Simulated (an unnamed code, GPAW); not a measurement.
**AsN (model structure): second-harmonic generation and kin**

How strongly does AsN (model structure) double the frequency of light? The cell was made here by substitution or stacking, whether or not such a phase is known. The cell is first relaxed with the unnamed code.

Main program and level: GPAW 26.7.0; DFT, RPBE, plane-wave PAW (GPAW data sets), scalar-relativistic, independent-particle second-harmonic generation.

This is a report of a sequence of runs, with most program output left out.

## 1. The structure

The cell holds 2 atoms: 1 As and 1 N. Its edges and angles: a = 3.157 Å, b = 3.157 Å, c = 25.879 Å, α = 90.0°, β = 90.0°, γ = 60.0°. All P replaced by N in a single layer of AsP. Vacuum lies along c. The height across the vacuum is the one that the program set for its solve, not the one typed.

## 2. Relaxation

Spectra hang on bond lengths, so the cell is first brought to its minimum.

This step: DFT, RPBE, plane-wave PAW, default files, scalar-relativistic, relaxation (unnamed code).

Input file input.yaml:

```yaml
crystal:
  lattice:
    - [3.1569344921, -2.9e-09, 0.0]
    - [1.5784672485, 2.7339854668, 0.0]
    - [0.0, 0.0, 17.21363121]
  atoms:
    - { symbol: As, position: [0.6666666667, 0.6666666667, 0.53019821] }
    - { symbol: "N", position: [0.0, 0.0, 0.46980179] }
  periodic: [true, true, false]
kpoints:
  mp_grid: { grid: [8, 8, 1] }
scf:
  occupations: { method: fermi_dirac, width: 0.05 }
hamiltonian:
  xc: rpbe
output:
  forces: true
  stress: true
  write_density: true
  write_potential: true
  elf: true
  volumetric_format: npy
relax:
  f_tol: 0.02
  max_steps: 50
  cell: {}
```

Run with:

```
$ dft run input.yaml --threads 1 --pin off --max-ram 4096MiB --backend cpu --events-out ev --progress --plain --runs-dir out
```

Elapsed: 27 s, on 1 thread of Arm Neoverse V1, shared host; peak memory 0.39 GiB.

With the open boundary the program solves in a cell lengthened to 25.9 Å along the normal; volumes below are of that cell.

Relaxation path:

```tsv
step	energy less that of the first step (eV)	largest force component (eV/Å)	volume (Å³)
1	0.0000	1.5592	223.36
2	-0.1979	0.5666	212.67
3	-0.2499	0.1532	194.86
4	-0.2607	0.0104	201.32
5	-0.2612	0.0007	200.51
6*	-0.2582	0.0004	200.51
7	-0.2583	0.0014	200.21
8*	-0.2583	0.0014	200.21
```

Relaxation steps marked * repeat the geometry before them on a plane-wave basis chosen anew for their cell, so energy and pressure can jump there.

Forces are held to the 6 operations that the run works with; a distortion that breaks them can't arise in this run.

```tsv
cell as run	before	after	change
a (Å)	3.157	2.989	-5.3 %
b (Å)	3.157	2.989	-5.3 %
```

The atoms that moved most (Å, along periodic axes as changes of fractional coordinates times the final cell, across vacuum about the mean position):

```tsv
atom	dx	dy	dz	length
As1	0.000	0.000	-0.042	0.042
N2	0.000	0.000	0.042	0.042
```

The relaxed structure:

```xyz
2
Lattice="2.9888 0.0000 0.0000 1.4944 2.5884 0.0000 0.0000 0.0000 25.8793" Properties=species:S:1:pos:R:3
As    2.9888    1.7256    9.0850
N     0.0000    0.0000    8.1286
```

The relaxation ends with a largest force component of 0.0014 eV/Å.

## 3. Ground state

First the ground state: is it a metal or has it a gap?

This step: DFT, RPBE, plane-wave PAW (GPAW data sets), scalar-relativistic, ground state (GPAW 26.7.0).

The cell differs from the one that the last finished run ended in (c 25.879 → 17.214 Å).

Input file gs.py:

```python
from ase import Atoms
from ase.dft.bandgap import bandgap
from gpaw import GPAW, PW, FermiDirac

atoms = Atoms(['As', 'N'],
              cell=[[2.988809006909, -0.000000002707, 0.000000000000],
                    [1.494404505798, 2.588384525689, 0.000000000000],
                    [0.000000000000, 0.000000000000, 17.213631210000]],
              scaled_positions=[[0.666666666667, 0.666666666667, 0.527780197000],
                                [0.000000000000, 0.000000000000, 0.472219803000]],
              pbc=[True, True, False])
atoms.calc = GPAW(mode=PW(500), xc='RPBE', kpts={'size': (9, 9, 1), 'gamma': True},
                  occupations=FermiDirac(0.05), maxiter=150, txt='gs.txt')
print('energy (eV)', atoms.get_potential_energy())
print('Fermi level (eV)', atoms.calc.get_fermi_level())
print('valence electrons', atoms.calc.get_number_of_electrons())
print('gap (eV)', bandgap(atoms.calc, output=None)[0])
print('direct gap (eV)', bandgap(atoms.calc, direct=True, output=None)[0])
atoms.calc.write('gs.gpw')
```

Run with:

```
$ OMP_NUM_THREADS=1 python gs.py
```

Numbers from this step:

- energy: -10.58 eV
- Fermi energy: -2.767 eV
- gap on the k-mesh: 2.016 eV
- direct gap on the mesh: 2.576 eV
- electrons: 10

There is a gap, 2.02 eV on this mesh (points off the mesh can give less).

## 4. Momentum matrix elements

Second-order sums need momentum matrix elements between all pairs of bands on a mesh that isn't folded by the point group.

This step: DFT, RPBE, plane-wave PAW (GPAW data sets), scalar-relativistic, bands at fixed density, momentum matrix elements (GPAW 26.7.0).

Input file nlo.py:

```python
from ase.dft.bandgap import bandgap
from gpaw import GPAW, FermiDirac
from gpaw.nlopt.matrixel import make_nlodata

calc = GPAW('gs.gpw').fixed_density(kpts={'size': (22, 22, 1), 'gamma': True}, nbands=21, convergence={'bands': 15},
                                    occupations=FermiDirac(0.001), symmetry={'point_group': False, 'time_reversal': True}, txt='nlo.txt')
print('gap (eV)', bandgap(calc, output=None)[0])
print('direct gap (eV)', bandgap(calc, direct=True, output=None)[0])
print('top band over the Fermi level (eV)', min(calc.get_eigenvalues(kpt=k)[14] for k in range(len(calc.get_ibz_k_points()))) - calc.get_fermi_level())
calc.write('nlo.gpw', mode='all')
make_nlodata('nlo.gpw', ni=0, nf=15).write('mml.npz')
```

Run with:

```
$ OMP_NUM_THREADS=1 python nlo.py
```

Read-outs, printed or worked out from the files:

* direct gap on the mesh: 2.596 eV

## 5. Second-harmonic generation

The second-order response, which needs sums over three bands.

This step: DFT, RPBE, plane-wave PAW (GPAW data sets), scalar-relativistic, independent-particle second-harmonic generation (GPAW 26.7.0).

Input file shg.py:

```python
import numpy as np
from gpaw.mpi import world
from gpaw.nlopt.basic import NLOData
from gpaw.nlopt.shg import get_shg

nlodata = NLOData.load('mml.npz', comm=world)
w = np.linspace(0.05, 6, 121)
for pol in ['xxy', 'xxz', 'zxx', 'zzz']:
    x = get_shg(nlodata, freqs=w, eta=0.05, pol=pol, eshift=1.0, gauge='lg', out_name=f'shg_{pol}.npy')
    np.savetxt(f'shg_{pol}.txt', np.c_[w, x[1].real * 1e12, x[1].imag * 1e12], fmt='%.5g', header='eV, Re and Im chi(2) in pm/V')
```

Run with:

```
$ OMP_NUM_THREADS=1 python shg.py
```

Read-outs, printed or worked out from the files:

- largest chi(2) component at low energy: 23.67 nm pm/V
- largest chi(2) at a resonance: 470.2 nm pm/V

The |χ(2)(−2ω;ω,ω)| by pump photon energy; values in nm pm/V:

```tsv
pump photon energy (eV)	xxy	xxz	zxx	zzz
0.25	24.0	16.8	5.10	1.42
0.50	25.2	17.4	5.46	1.62
0.75	27.4	18.4	6.15	2.00
1.00	31.0	20.1	7.33	2.70
1.25	37.3	22.9	9.42	4.08
1.50	49.3	28.0	13.8	7.29
1.75	83.1	41.1	29.6	20.7
2.00	116	44.5	39.3	27.2
2.25	139	59.4	35.5	28.2
2.50	115	63.4	54.8	30.5
2.75	31.8	28.0	35.9	26.6
3.00	82.7	33.3	34.8	32.6
3.25	362	98.4	38.5	32.7
3.50	397	133	94.9	80.6
3.75	343	92.0	124	101
4.00	333	29.3	123	64.2
4.25	66.5	54.9	192	19.8
4.50	26.5	33.1	46.4	30.7
4.75	36.8	52.8	80.8	13.4
5.00	56.1	29.2	235	16.2
5.25	23.8	9.73	179	4.22
5.50	45.9	16.6	189	20.2
5.75	9.64	17.3	123	14.3
6.00	54.6	22.5	180	11.3
```

## 6. Shift current

Without inversion, absorption moves charge within the cell, which gives a direct current under uniform light.

This step: DFT, RPBE, plane-wave PAW (GPAW data sets), scalar-relativistic, independent-particle shift current (GPAW 26.7.0).

Input file shift.py:

```python
import numpy as np
from ase.units import Ha
from gpaw.mpi import world
from gpaw.nlopt.basic import NLOData
from gpaw.nlopt.shift import get_shift

nlodata = NLOData.load('mml.npz', comm=world)
w = np.linspace(0.0, 8, 121)
for pol in ['xxy', 'xxz', 'zxx', 'zzz']:
    x = get_shift(nlodata, freqs=w, eta=0.05, pol=pol, eshift=1.0 / Ha, Etol=0.01, out_name=f'shift_{pol}.npy')
    np.savetxt(f'shift_{pol}.txt', np.c_[w, x[1].real * 1e6], fmt='%.5g', header='eV, sigma in uA/V^2')
```

Run with:

```
$ OMP_NUM_THREADS=1 python shift.py
```

This step gave:

- largest shift conductivity in size: 27.61 nm uA/V²

The shift-current conductivity by photon energy; values in nm uA/V²:

```tsv
photon energy (eV)	xxy	xxz	zxx	zzz
0.0	0	0	0	0
0.5	-0.00821	0.00298	0.00289	-7.2e-4
1.0	-0.0174	0.00630	0.00603	-0.00166
1.5	-0.0290	0.0105	0.00978	-0.00317
2.0	-0.0457	0.0165	0.0147	-0.00600
2.5	-0.0738	0.0269	0.0221	-0.0125
3.0	-0.136	0.0517	0.0369	-0.0329
3.5	-0.550	0.362	0.177	-0.342
4.0	-5.91	1.44	0.800	-1.75
4.5	-9.09	3.27	0.982	-1.87
5.0	1.10	7.78	3.32	-1.41
5.5	-2.61	0.243	1.55	-0.0427
6.0	-3.77	0.295	1.05	0.327
6.5	-25.6	-1.55	9.86	-0.0414
7.0	-22.8	0.938	8.23	1.20
7.5	-19.1	5.03	6.26	-0.125
8.0	-6.73	3.95	2.91	1.00
```

## 7. Broadening in the shift current, 0.2 eV

The broadening is typed; it stands in for lifetimes and for the finite mesh, and it sets peak heights.

Input file shift.py:

```python
import numpy as np
from ase.units import Ha
from gpaw.mpi import world
from gpaw.nlopt.basic import NLOData
from gpaw.nlopt.shift import get_shift

nlodata = NLOData.load('mml.npz', comm=world)
w = np.linspace(0.0, 8, 121)
for pol in ['xxy', 'xxz']:
    x = get_shift(nlodata, freqs=w, eta=0.2, pol=pol, eshift=1.0 / Ha, Etol=0.01, out_name=f'shift_{pol}.npy')
    np.savetxt(f'shift_{pol}.txt', np.c_[w, x[1].real * 1e6], fmt='%.5g', header='eV, sigma in uA/V^2')
```

Run with:

```
$ OMP_NUM_THREADS=1 python shift.py
```

This step gave:

```
largest shift conductivity in size : 19.96 nm uA/V²
```

Shift-current conductivity against photon energy; values in nm uA/V²:

```tsv
photon energy (eV)	xxy	xxz
0.0	0	0
0.5	-0.0327	0.0119
1.0	-0.0694	0.0251
1.5	-0.116	0.0418
2.0	-0.182	0.0656
2.5	-0.292	0.106
3.0	-0.531	0.200
3.5	-1.51	0.676
4.0	-4.76	1.50
4.5	-9.30	3.25
5.0	-3.90	4.48
5.5	-4.14	0.763
6.0	-7.82	0.120
6.5	-19.9	-0.713
7.0	-17.3	0.689
7.5	-10.5	3.78
8.0	-4.32	4.52
```

## 8. Results

| Item | Value |
| --- | --- |
| largest chi(2) component at low energy (second-harmonic generation, xxy, scissors 1 eV) | 23.7 nm pm/V |
| largest shift conductivity in size (shift current, scissors 1 eV) | 27.6 nm uA/V² |
| largest shift conductivity in size (broadening in the shift current, 0.2 eV, scissors 1 eV) | 20.0 nm uA/V² |

In words: The largest component at low energy is 23.7 nm pm/V with a scissors shift of 1 eV; the highest resonance of the components run reaches 470 nm pm/V on the program's fine grid, a height that hangs on mesh and broadening. Heights and fine structure depend on the k-mesh and the broadening typed. These are independent-particle sums without local fields or excitons; the scissors shift is typed, and χ(2) falls as the gap grows. The scripts print values over the cell's volume; the tables give them times the cell height, 1.72 nm. Far below the gap xxz and zxx should agree (Kleinman symmetry); they don't here, so these values are doubtful.

[Machine, clock and banner lines and Python warnings are left out of the logs.]

[Logs are printed without paths, hosts, clocks, repeated set-up lines and the standing remarks that a program may print on its own settings, such as how far it seeks lower states.]

[Hosts, paths, dates, database ids (printed as entryN), source tags and the programs' standing remarks are cut or masked in the printed files.]
